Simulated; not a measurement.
# CdS (F-43m): P_S, q = 0

Wanted: the geometry of P_S at charge 0 in CdS (F-43m), and the states that it brings. We take a cell of 54 host atoms with 1 S taken out and 1 P put in.

Calculated with an electronic-structure code; plane-wave PAW DFT, r2SCAN; relaxation and single points of a defect supercell.

### Step 1. The structure

The cell holds 54 atoms: 27 Cd, 26 S and 1 P. Its edges and angles: a = 12.471 Å, b = 12.471 Å, c = 12.471 Å, α = 60.0°, β = 60.0°, γ = 60.0°. It derives from CdS (space group F-43m). Nearest the centre at fractional (0.250, 0.583, 0.583): P10 at 0.00 Å, Cd17 at 2.55 Å, Cd29 at 2.55 Å, Cd33 at 2.55 Å, Cd35 at 2.55 Å, S26 at 4.16 Å, S12 at 4.16 Å, S8 at 4.16 Å.

Coordinates:

```xyz
54
Lattice="0.0000 8.8180 8.8180 8.8180 0.0000 8.8180 8.8180 8.8180 0.0000" Properties=species:S:1:pos:R:3 pbc="T T T"
Cd    0.0000    0.0000    0.0000
S     4.4090    4.4090    4.4090
Cd    2.9393    2.9393    0.0000
S     7.3484    7.3484    4.4090
Cd    5.8787    5.8787    0.0000
S    10.2877   10.2877    4.4090
Cd    2.9393    0.0000    2.9393
S     7.3484    4.4090    7.3484
Cd    5.8787    2.9393    2.9393
P    10.2877    7.3484    7.3484
Cd    8.8180    5.8787    2.9393
S    13.2270   10.2877    7.3484
Cd    5.8787    0.0000    5.8787
S    10.2877    4.4090   10.2877
Cd    8.8180    2.9393    5.8787
S    13.2270    7.3484   10.2877
Cd   11.7574    5.8787    5.8787
S    16.1664   10.2877   10.2877
Cd    0.0000    2.9393    2.9393
S     4.4090    7.3484    7.3484
Cd    2.9393    5.8787    2.9393
S     7.3484   10.2877    7.3484
Cd    5.8787    8.8180    2.9393
S    10.2877   13.2270    7.3484
Cd    2.9393    2.9393    5.8787
S     7.3484    7.3484   10.2877
Cd    5.8787    5.8787    5.8787
S    10.2877   10.2877   10.2877
Cd    8.8180    8.8180    5.8787
S    13.2270   13.2270   10.2877
Cd    5.8787    2.9393    8.8180
S    10.2877    7.3484   13.2270
Cd    8.8180    5.8787    8.8180
S    13.2270   10.2877   13.2270
Cd   11.7574    8.8180    8.8180
S    16.1664   13.2270   13.2270
Cd    0.0000    5.8787    5.8787
S     4.4090   10.2877   10.2877
Cd    2.9393    8.8180    5.8787
S     7.3484   13.2270   10.2877
Cd    5.8787   11.7574    5.8787
S    10.2877   16.1664   10.2877
Cd    2.9393    5.8787    8.8180
S     7.3484   10.2877   13.2270
Cd    5.8787    8.8180    8.8180
S    10.2877   13.2270   13.2270
Cd    8.8180   11.7574    8.8180
S    13.2270   16.1664   13.2270
Cd    5.8787    5.8787   11.7574
S    10.2877   10.2877   16.1664
Cd    8.8180    8.8180   11.7574
S    13.2270   13.2270   16.1664
Cd   11.7574   11.7574   11.7574
S    16.1664   16.1664   16.1664
```

The host's dielectric constants go in as inputs: 6.49 for the electrons alone, 10.34 with the ions, computed on the host (DFPT, PBEsol, on the r2SCAN cell), and a cell off the functional's own equilibrium shifts the ionic part.

The cell's shortest repeat is 12.5 Å.

The total moment is held at 1 μB.

### Step 2. Relaxing the atoms, r2SCAN

Random displacements of about 0.05 Å break the site symmetry at the start, so that the relaxation can reach a distorted minimum if there is one. Forces are taken at one point at (¼, ¼, ¼). The electron count is odd, so at least one spin is unpaired; this run locks the moment at 1 μB.

q0_M1.relax/input.yaml reads:

```yaml
crystal:
  lattice:
    - [0.0, 2.93934313, 2.93934313]
    - [2.93934313, 0.0, 2.93934313]
    - [2.93934313, 2.93934313, 0.0]
  atoms:
    - { symbol: Cd, position: [0.0, 0.0, 0.0] }
    - { symbol: S, position: [0.75, 0.75, 0.75] }
  supercell: [3, 3, 3]
  defects: [{ substitution: { at: 9, symbol: P } }]
basis:
  ecutwfc: 500
  xc_grid: 2
hamiltonian:
  xc: r2scan
  pseudopotentials: { kind: paw, paw: { folder: soft_1 } }
kpoints:
  mp_grid: { grid: [1, 1, 1], shift: [0.25, 0.25, 0.25] }
magnetization:
  spin_polarized: true
  initial_magnetization: 1
  spin_locking: { lock_magnetization: hard }
scf:
  occupations: { method: fixed }
  max_iter: 100
output:
  forces: true
  charged_corrections: { epsilon: 6.49, static_epsilon: 10.34 }
relax:
  f_tol: 0.02
  max_steps: 80
  random_displacement: { amplitude: 0.05, seed: 1786 }
checkpoint:
  write: "../q0_M1.relax.run"
  compress: false
  write_wavefunctions: true
  write_every: 100000
```

Started as:

```
$ dft run input.yaml --threads 4 --pin off --max-ram 15073MiB --backend cpu --events-out ev --progress --plain --runs-dir out
```

Numbers of over 12 decimals in the logs are rounded to 6 here.

The log of the run:

```text
[... repeated set-up lines and file paths are left out, and long positions are rounded to six places ...]
Warning: This run holds its total moment fixed (magnetization.spin_locking.lock_magnetization: hard) and mixes its density by anderson or broyden (scf.mixing.algorithm, typed or taken by auto). [...]
Engine: dft, aarch64-unknown-linux-gnu
Pseudopotentials: kind: paw
Pseudopotential: Cd, paw, valence charge 20, recommended cutoff 500 eV (meta_gga), soft_1/Cd.paw
Pseudopotential: S, paw, valence charge 6, recommended cutoff 500 eV (meta_gga), soft_1/S.paw
Pseudopotential: P, paw, valence charge 5, recommended cutoff 500 eV (meta_gga), soft_1/P.paw
Functional definition: r2SCAN
  parameter k0 = 0.174
  parameter k1 = 0.065
  parameter a1 = 4.9479
  exchange = r2scan_x(k0 = k0, k1 = k1, a1 = a1)
  correlation = r2scan_c
Crystal: 54 atoms, lattice volume = 1371.338 Å³
Basis set: ecut = 500 eV, 34717 PW (Γ), exchange–correlation on 192×192×192 points (8 copies of the dense FFT grid, shifted against one another)
Bands: 422, of which v1, the nominal top of the filled ones, is band 351 counted from 1 (350 counted from 0)
Symmetry: 1 space group operations
k-points: 1
Non-local potential: Cd, projectors of the file, l = 0: 3, l = 1: 2, l = 2: 2, l = 3: 1
Non-local potential: S, projectors of the file, l = 0: 2, l = 1: 2, l = 2: 1
Non-local potential: P, projectors of the file, l = 0: 2, l = 1: 2, l = 2: 1
PAW form: soft (Blöchl's): semilocal exchange-correlation on the pseudo side does not see the compensation charge
PAW frozen core: Cd, regenerated for the run's functional (the file was generated under x = pbe(κ = 0.804, μ = 0.219515), c = pbe(β = 0.066725))
PAW frozen core: S, regenerated for the run's functional (the file was generated under x = pbe(κ = 0.804, μ = 0.219515), c = pbe(β = 0.066725))
PAW frozen core: P, regenerated for the run's functional (the file was generated under x = pbe(κ = 0.804, μ = 0.219515), c = pbe(β = 0.066725))
PAW one-centre angular grid: Cd, 590 points (default); XC on 160 Gauss nodes
PAW one-centre angular grid: S, 302 points (default); XC on 160 Gauss nodes
PAW one-centre angular grid: P, 302 points (default); XC on 160 Gauss nodes
Initial density: superposition of atomic densities (chi_scale 0.1, normalization cell, long waves kept (reshape's long-wave potential 0.14 eV rms))
Starting moments: Σ|m| = 1 μB on 54 of 54 sites
Initial wavefunctions: pseudopotential atomic-orbital guess
Functional: x = r2scan, c = r2scan; τ floored in thin density (d = 2e-4 eV/Å³)
iter 1 solved again at ethr=2.40e-3 eV; its pass at ethr=3.10e-3 eV (dr2=1.69e1 eV) is discarded
SCF iter   1: F=—  HF=-247592.404932 eV  |F-HF|=—  |Δ(HF+E_count)|=         —  Δρ=1.61e-2 (↑1.58e-2 ↓1.61e-2)  dr2=1.68e1  dr2_τ=1.23e-1  dr2_m=1.19e-2  M=1.000 μB ∫|m|=1.045 μB  β_m=1.20  ethr=2.40e-3  ⟨swp⟩=1.0  Hψ=3366  notcnv=0  defer=124
preconditioner: auto → Resta (q_TF=auto, 2.440 Å⁻¹)  ε∞=4.3  [insulator: Δε(μ)=0.004 eV  Ē_g=12.228 eV  n_scr=330 (ndim 8)  ℏωp=22.1 eV  f_vac=0.076  ε∞_Penn≈4.3]
spin=Collinear: Resta preconditioning applied to the charge; magnetization (m = ρ↑ − ρ↓) channel mixes plain (no charge-response kernel on spin).
SCF iter   2: F=—  HF=-247591.232184 eV  |F-HF|=—  |Δ(HF+E_count)|=    1.17e0  Δρ=1.10e-2 (↑1.10e-2 ↓1.08e-2)  dr2=7.26e0  dr2_τ=8.35e-2  dr2_m=5.71e-3  M=1.000 μB ∫|m|=1.209 μB  β_m=1.20  ethr=2.40e-3  ⟨swp⟩=2.0  Hψ=1157  notcnv=0  defer=139  κ⁻¹=1.0e0(r=1)
SCF iter   3: F=—  HF=-247591.415587 eV  |F-HF|=—  |Δ(HF+E_count)|=   1.83e-1  Δρ=5.27e-3 (↑4.68e-3 ↓5.27e-3)  dr2=1.41e0  dr2_τ=8.42e-3  dr2_m=1.62e-2  M=1.000 μB ∫|m|=1.281 μB  β_m=1.20  ethr=1.03e-3  ⟨swp⟩=2.5  Hψ=1266  notcnv=0  defer=139  κ⁻¹=4.3e-2(r=2)
SCF iter   4: F=—  HF=-247591.460758 eV  |F-HF|=—  |Δ(HF+E_count)|=   4.52e-2  Δρ=3.77e-3 (↑3.64e-3 ↓3.77e-3)  dr2=7.99e-1  dr2_τ=4.65e-3  dr2_m=7.73e-4  M=1.000 μB ∫|m|=1.197 μB  β_m=1.20  ethr=2.01e-4  ⟨swp⟩=2.5  Hψ=1266  notcnv=0  defer=139  κ⁻¹=1.4e-2(r=3)
SCF iter   5: F=—  HF=-247591.523892 eV  |F-HF|=—  |Δ(HF+E_count)|=   6.31e-2  Δρ=1.35e-3 (↑1.12e-3 ↓1.35e-3)  dr2=9.38e-2  dr2_τ=6.68e-4  dr2_m=4.15e-3  M=1.000 μB ∫|m|=1.203 μB  β_m=1.20  ethr=1.14e-4  ⟨swp⟩=2.5  Hψ=1265  notcnv=0  defer=139  κ⁻¹=1.8e-3(r=4)
SCF iter   6: F=—  HF=-247591.541938 eV  |F-HF|=—  |Δ(HF+E_count)|=   1.80e-2  Δρ=1.13e-3 (↑7.18e-4 ↓1.13e-3)  dr2=5.56e-2  dr2_τ=2.58e-4  dr2_m=1.45e-3  M=1.000 μB ∫|m|=1.188 μB  β_m=1.20  ethr=1.34e-5  ⟨swp⟩=3.0  Hψ=1483  notcnv=0  defer=139  κ⁻¹=9.2e-4(r=5)
SCF iter   7: F=—  HF=-247591.548706 eV  |F-HF|=—  |Δ(HF+E_count)|=   6.77e-3  Δρ=1.08e-3 (↑6.27e-4 ↓1.08e-3)  dr2=5.33e-2  dr2_τ=1.49e-4  dr2_m=1.12e-3  M=1.000 μB ∫|m|=1.187 μB  β_m=1.20  ethr=7.93e-6  ⟨swp⟩=3.0  Hψ=1369  notcnv=0  defer=139  κ⁻¹=2.0e-4(r=6)
SCF iter   8: F=—  HF=-247591.550084 eV  |F-HF|=—  |Δ(HF+E_count)|=   1.38e-3  Δρ=1.07e-3 (↑6.12e-4 ↓1.07e-3)  dr2=5.28e-2  dr2_τ=1.29e-4  dr2_m=1.07e-3  M=1.000 μB ∫|m|=1.186 μB  β_m=1.20  ethr=7.61e-6  ⟨swp⟩=2.0  Hψ=1148  notcnv=0  defer=137  κ⁻¹=5.1e-6(r=7)
SCF iter   9: F=—  HF=-247591.550556 eV  |F-HF|=—  |Δ(HF+E_count)|=   4.72e-4  Δρ=6.63e-4 (↑5.36e-4 ↓6.63e-4)  dr2=2.39e-2  dr2_τ=1.10e-4  dr2_m=4.13e-4  M=1.000 μB ∫|m|=1.194 μB  β_m=1.20  ethr=7.53e-6  ⟨swp⟩=3.5  Hψ=1719  notcnv=0  defer=139  κ⁻¹=2.0e-6(r=8)
SCF iter  10: F=—  HF=-247591.548426 eV  |F-HF|=—  |Δ(HF+E_count)|=   2.13e-3  Δρ=3.47e-4 (↑3.19e-4 ↓3.47e-4)  dr2=6.63e-3  dr2_τ=3.09e-5  dr2_m=1.25e-4  M=1.000 μB ∫|m|=1.192 μB  β_m=1.20  ethr=3.41e-6  ⟨swp⟩=3.5  Hψ=1614  notcnv=0  defer=139  κ⁻¹=2.4e-6(r=8)
SCF iter  11: F=—  HF=-247591.548050 eV  |F-HF|=—  |Δ(HF+E_count)|=   3.77e-4  Δρ=2.62e-4 (↑1.69e-4 ↓2.62e-4)  dr2=2.22e-3  dr2_τ=1.54e-5  dr2_m=2.67e-4  M=1.000 μB ∫|m|=1.173 μB  β_m=1.20  ethr=9.46e-7  ⟨swp⟩=3.0  Hψ=1908  notcnv=0  defer=139  κ⁻¹=4.5e-5(r=8)
SCF iter  12: F=—  HF=-247591.548894 eV  |F-HF|=—  |Δ(HF+E_count)|=   8.44e-4  Δρ=1.65e-4 (↑9.48e-5 ↓1.65e-4)  dr2=9.79e-4  dr2_τ=4.76e-6  dr2_m=6.66e-5  M=1.000 μB ∫|m|=1.188 μB  β_m=1.20  ethr=3.16e-7  ⟨swp⟩=3.0  Hψ=1907  notcnv=0  defer=139  κ⁻¹=5.2e-5(r=8)
SCF iter  13: F=—  HF=-247591.549191 eV  |F-HF|=—  |Δ(HF+E_count)|=   2.98e-4  Δρ=1.53e-4 (↑6.95e-5 ↓1.53e-4)  dr2=6.78e-4  dr2_τ=2.75e-6  dr2_m=5.44e-5  M=1.000 μB ∫|m|=1.188 μB  β_m=1.20  ethr=1.40e-7  ⟨swp⟩=3.0  Hψ=1527  notcnv=0  defer=139  κ⁻¹=8.0e-4(r=8)
[...]
relax step   3: F+E_penalty+E_count = -247592.08601509 eV  Δ(F+E_penalty+E_count) = -3.293e-2 eV  max|allowed force component| = 4.855e-2 eV/Å  Δτ_max = 0.0306 Å  (11 SCF iters, dr2 threshold 1.65e-6 eV, accepted)
relax step   4: F+E_penalty+E_count = -247592.08896787 eV  Δ(F+E_penalty+E_count) = -2.953e-3 eV  max|allowed force component| = 1.234e-1 eV/Å  Δτ_max = 0.0420 Å  (12 SCF iters, accepted)
relax step   5: F+E_penalty+E_count = -247592.09348791 eV  Δ(F+E_penalty+E_count) = -4.520e-3 eV  max|allowed force component| = 1.576e-2 eV/Å  Δτ_max = 0.0299 Å  (9 SCF iters, dr2 threshold 1.36e-6 eV, accepted)
iter 1 solved again at ethr=8.68e-11 eV; its pass at ethr=3.10e-3 eV (dr2=6.09e-7 eV) is discarded
SCF iter   1: F=—  HF=-247592.093488 eV  |F-HF|=—  |Δ(HF+E_count)|=         —  Δρ=3.43e-6 (↑3.06e-6 ↓3.43e-6)  dr2=6.08e-7  dr2_τ=2.53e-9  dr2_m=3.28e-9  M=1.000 μB ∫|m|=1.188 μB  β_m=1.20  ethr=8.68e-11  ⟨swp⟩=1.0  Hψ=2198  notcnv=0  defer=130
SCF iter   2: F=—  HF=-247592.093488 eV  |F-HF|=—  |Δ(HF+E_count)|=   5.41e-8  Δρ=2.57e-6 (↑2.41e-6 ↓2.57e-6)  dr2=3.78e-7  dr2_τ=1.47e-9  dr2_m=4.73e-10  M=1.000 μB ∫|m|=1.188 μB  β_m=1.20  ethr=8.68e-11  ⟨swp⟩=2.0  Hψ=1147  notcnv=0  defer=130  κ⁻¹=1.0e0(r=1)
SCF iter   3: F=—  HF=-247592.093488 eV  |F-HF|=—  |Δ(HF+E_count)|=   8.65e-8  Δρ=7.76e-7 (↑6.95e-7 ↓7.76e-7)  dr2=3.63e-8  dr2_τ=1.45e-9  dr2_m=2.08e-9  M=1.000 μB ∫|m|=1.188 μB  β_m=1.20  ethr=1.43e-11  ⟨swp⟩=3.0  Hψ=2710  notcnv=0  κ⁻¹=1.3e-2(r=2)
SCF iter   4: F=—  HF=-247592.093488 eV  |F-HF|=—  |Δ(HF+E_count)|=   1.49e-8  Δρ=7.07e-7 (↑4.67e-7 ↓7.07e-7)  dr2=2.85e-8  dr2_τ=6.76e-11  dr2_m=8.54e-10  M=1.000 μB ∫|m|=1.188 μB  β_m=1.20  ethr=5.17e-12  ⟨swp⟩=4.0  Hψ=1988  notcnv=0  κ⁻¹=1.3e-2(r=3)
SCF iter   5: F=-247592.093488 eV  HF=-247592.093488 eV  |F-HF|=1.22e-9  |Δ(HF+E_count)|=   3.78e-9  Δρ=5.09e-7 (↑3.95e-7 ↓5.09e-7)  dr2=1.89e-8  dr2_τ=4.32e-11  dr2_m=1.86e-10  M=1.000 μB ∫|m|=1.188 μB  ethr=4.07e-12  ⟨swp⟩=4.0  Hψ=2442  notcnv=0
SCF 6 converged in 5 iterations: F = -247592.093488 eV  dr2 = 1.89e-8
relax step   6: F+E_penalty+E_count = -247592.09348806 eV  Δ(F+E_penalty+E_count) = -1.410e-7 eV  max|allowed force component| = 1.582e-2 eV/Å  Δτ_max = 0.0000 Å  (5 SCF iters, accepted)
NSCF: frozen V_eff on 1 k-points
the search or the solves at the SCF's close may have found levels that the self-consistency loop had missed (the run counts none). By its estimate they hold under 1e-12 electrons; where the run keeps them, the occupations were computed again with them
the band table was solved once a step of the walk had ended and its energy, with any forces and stress, was formed, with the checks that follow a solve (3505 applications of the Hamiltonian). They found nothing against the state; [...]
iter 1 solved again at ethr=2.74e-12 eV; its pass at ethr=3.10e-3 eV (dr2=1.92e-8 eV) is discarded
SCF iter   1: F=—  HF=-247592.093488 eV  |F-HF|=—  |Δ(HF+E_count)|=         —  Δρ=5.10e-7 (↑3.95e-7 ↓5.10e-7)  dr2=1.89e-8  dr2_τ=4.32e-11  dr2_m=1.87e-10  M=1.000 μB ∫|m|=1.188 μB  β_m=1.20  ethr=2.74e-12  ⟨swp⟩=2.0  Hψ=2724  notcnv=0
SCF iter   2: F=-247592.093488 eV  HF=-247592.093488 eV  |F-HF|=1.08e-9  |Δ(HF+E_count)|=   1.66e-9  Δρ=4.26e-7 (↑3.41e-7 ↓4.26e-7)  dr2=1.40e-8  dr2_τ=2.35e-11  dr2_m=7.06e-11  M=1.000 μB ∫|m|=1.188 μB  ethr=2.70e-12  ⟨swp⟩=3.0  Hψ=1870  notcnv=0
SCF 7 converged in 2 iterations: F = -247592.093488 eV  dr2 = 1.40e-8
NSCF: frozen V_eff on 1 k-points
the band table was solved once a step of the walk had ended and its energy, with any forces and stress, was formed, with the checks that follow a solve (2382 applications of the Hamiltonian). They found nothing against the state; [...]
SCF converged after 2 iterations
Stability not checked: this state was not tested for a lower state beside it, because the mixer in use, unlike msr1, does not test its closes by its own steps (another_mixer; see scf.mixing.algorithm and scf.lower_state_search)
Magnetization: 1.0000 μB (351.0000 up, 350.0000 down)
Absolute magnetization: 1.1948 μB (∫|ρ↑−ρ↓|, with the PAW one-centre terms)
Spin contamination: 0.0066 ħ² per cell (⟨S²⟩ above its minimum at these occupations)
Per-site moments (μB) at R_I (Å): [(1.293625110883407e-5, 1.045738), (0.00259143, 1.046907), (0.000362104, 1.046501), [... 51 left out ...]
Free energy (F): -247592.093488 eV
Harris-Foulkes:  -247592.093488 eV  (|F-HF|=1.08e-9)
Internal energy: -247592.093488 eV  (E = F + TS)
E sigma→0 (E₀):  -247592.093488 eV
Fermi energy:    6.537476 (↑ 6.472649, ↓ 6.537476) eV
--- Per-component energies (eV) ---
  E_band       = -14590.324385
  E_kinetic    = 14701.757455
  E_local      = -110045.560366  (includes V_loc(G=0)·N_el)
  E_nonlocal   = 4203.849372
  E_hartree    = 50086.937318
  E_xc         = -6259.644089
  E_vxc        = -8224.551669  (∫ρ·V_xc dr)
  E_paw        = -127898.774191  (= ΣΔE_a)
  E_vpaw       = -15913.313852  (= ΣTr[D̂ρ^β])
  E_aug_tail   = 0.000369  (compensation charges beyond the density's cutoff)
  E_vtau       = 513.619420  (kinetic-family band-sum trace: ∫τ·v_τ [+ j·A + Jᵃ·Aᵃ] dr)
  E_ewald      = -72362.465933
  E_core_change = -18.193425  (= ΣΔE_core)
  E_smearing   = -0.000000  (= −TS)
  E_closure    = 0.000000  (closes the sum)
  Σ components = -247592.093488   (vs F -247592.093488, Δ=0.00e0)
--- Forces (eV/Å), atoms counted from 1 ---
  atom   1  Cd     0.00553336     0.00425439    -0.00073356
  atom   2  S      0.00135895    -0.00166800     0.00165053
  [... 7 atoms left out ...]
  atom  10  P      0.00614751    -0.00404252    -0.00233328
  [... 1 atom left out ...]
  atom  12  S     -0.00450466    -0.00216898    -0.00426001
  [... 3 atoms left out ...]
  atom  16  S     -0.00262741    -0.01052413     0.01021520
  atom  17  Cd    -0.00933842     0.01161528     0.00333463
  [... 11 atoms left out ...]
  atom  29  Cd    -0.00044788     0.00390915     0.00310413
  [... 3 atoms left out ...]
  atom  33  Cd     0.00571557     0.00995873     0.00201729
  [... 1 atom left out ...]
  atom  35  Cd     0.00079791    -0.00036537    -0.00727382
  [... 10 atoms left out ...]
  atom  46  S      0.00915179    -0.00331459    -0.00923297
  [... 1 atom left out ...]
  atom  48  S      0.00053970     0.00638392     0.00188245
  [... 3 atoms left out ...]
  atom  52  S      0.00378610    -0.00443459     0.00103801
  [... 2 atoms left out ...]
  max |Σ_I F_I| component: 3.35e-3 eV/Å
--- Band table (eV) ---
  k-point 0 ↑: bands = ["-97.9030", "-97.8288", "-97.7912", "-97.7509", [... 414 left out ...] "13.9142", "13.9888", "14.0752", "14.0885"]
  k-point 0 ↓: bands = ["-97.8763", "-97.8215", "-97.7696", "-97.7472", [... 414 left out ...] "13.9224", "14.0002", "14.0924", "14.1040"]
--- Relaxed structure (6 steps of the walk, 6 accepted, 0 SCFs on fresh bases) ---
  F+E_penalty+E_count = -247592.09348806 eV   max|allowed force component| = 1.582e-2 eV/Å
  atoms:
    - { symbol: Cd, position: [0.001008, -0.000348, -0.001371] }
    - { symbol: S, position: [0.250170, 0.249501, 0.249571] }
    [... 7 atoms left out ...]
    - { symbol: P, position: [0.251963, 0.581457, 0.586295] }
    [... 1 atom left out ...]
    - { symbol: S, position: [0.251216, 0.582947, 0.918867] }
    [... 3 atoms left out ...]
    - { symbol: S, position: [0.251859, 0.916420, 0.585056] }
    - { symbol: Cd, position: [0.001523, 0.674455, 0.653895] }
    [... 11 atoms left out ...]
    - { symbol: Cd, position: [0.336735, 0.336627, 0.661853] }
    [... 3 atoms left out ...]
    - { symbol: Cd, position: [0.323931, 0.669713, 0.331717] }
    [... 1 atom left out ...]
    - { symbol: Cd, position: [0.332561, 0.664149, 0.667449] }
    [... 10 atoms left out ...]
    - { symbol: S, position: [0.916772, 0.583520, 0.581194] }
    [... 1 atom left out ...]
    - { symbol: S, position: [0.920833, 0.585447, 0.908727] }
    [... 3 atoms left out ...]
    - { symbol: S, position: [0.915940, 0.922828, 0.580040] }
    [... 2 atoms left out ...]
```

Run time: 12 min. Hardware: 4 threads of Arm Neoverse V2, shared host; peak memory 8.1 GiB; 48 min of CPU time.

Step by step:

```
step  energy less that of the first step (eV)  largest force component (eV/Å)
   1                                   0.0000                          0.6190
   2                                  -0.5031                          0.1624
   3                                  -0.5360                          0.0486
   4                                  -0.5390                          0.1234
   5                                  -0.5435                          0.0158
   6                                  -0.5435                          0.0158
```

The atoms that moved most (Å, from the sites as typed, ahead of the random displacement, the mean shift of all atoms taken out):

```
atom      dx      dy      dz  length
Cd17  -0.038  -0.098   0.078   0.131
Cd33   0.019  -0.096  -0.060   0.115
 S48  -0.045  -0.032   0.052   0.076
 S26   0.048  -0.022  -0.049   0.072
 S52   0.031  -0.034   0.044   0.064
 S38   0.009  -0.047   0.034   0.059
 Cd3   0.020  -0.050   0.020   0.057
Cd29  -0.007  -0.011   0.055   0.057
```

The largest force component ends at 0.0158 eV/Å, within the tolerance of 0.02 eV/Å. The energy fell by 0.54 eV, counted from the randomly displaced start.

Neighbours of P10 at the end:

```
atom  distance (Å)
Cd35         2.489
Cd29         2.494
Cd17         2.556
Cd33         2.596
 S48         4.076
 S26         4.102
  S6         4.132
 S28         4.149
 S12         4.152
 S16         4.169
  S4         4.172
 S22         4.184
 S14         4.199
 S46         4.199
```

(Part 1 of 2 ends here.)

[Logs are printed without paths, hosts, clocks, repeated set-up lines and the standing remarks that a program may print on its own settings, such as how far it seeks lower states.]

[Hosts, paths, dates, database ids (printed as entryN), source tags and the programs' standing remarks are cut or masked in the printed files.]

[A defect's name tells the site on which it was built; relaxed atoms can leave that site.]

[For some hosts the program warned that the k-mesh of the response run may be too coarse for force constants and the static dielectric constant; such warnings are not shown here.]
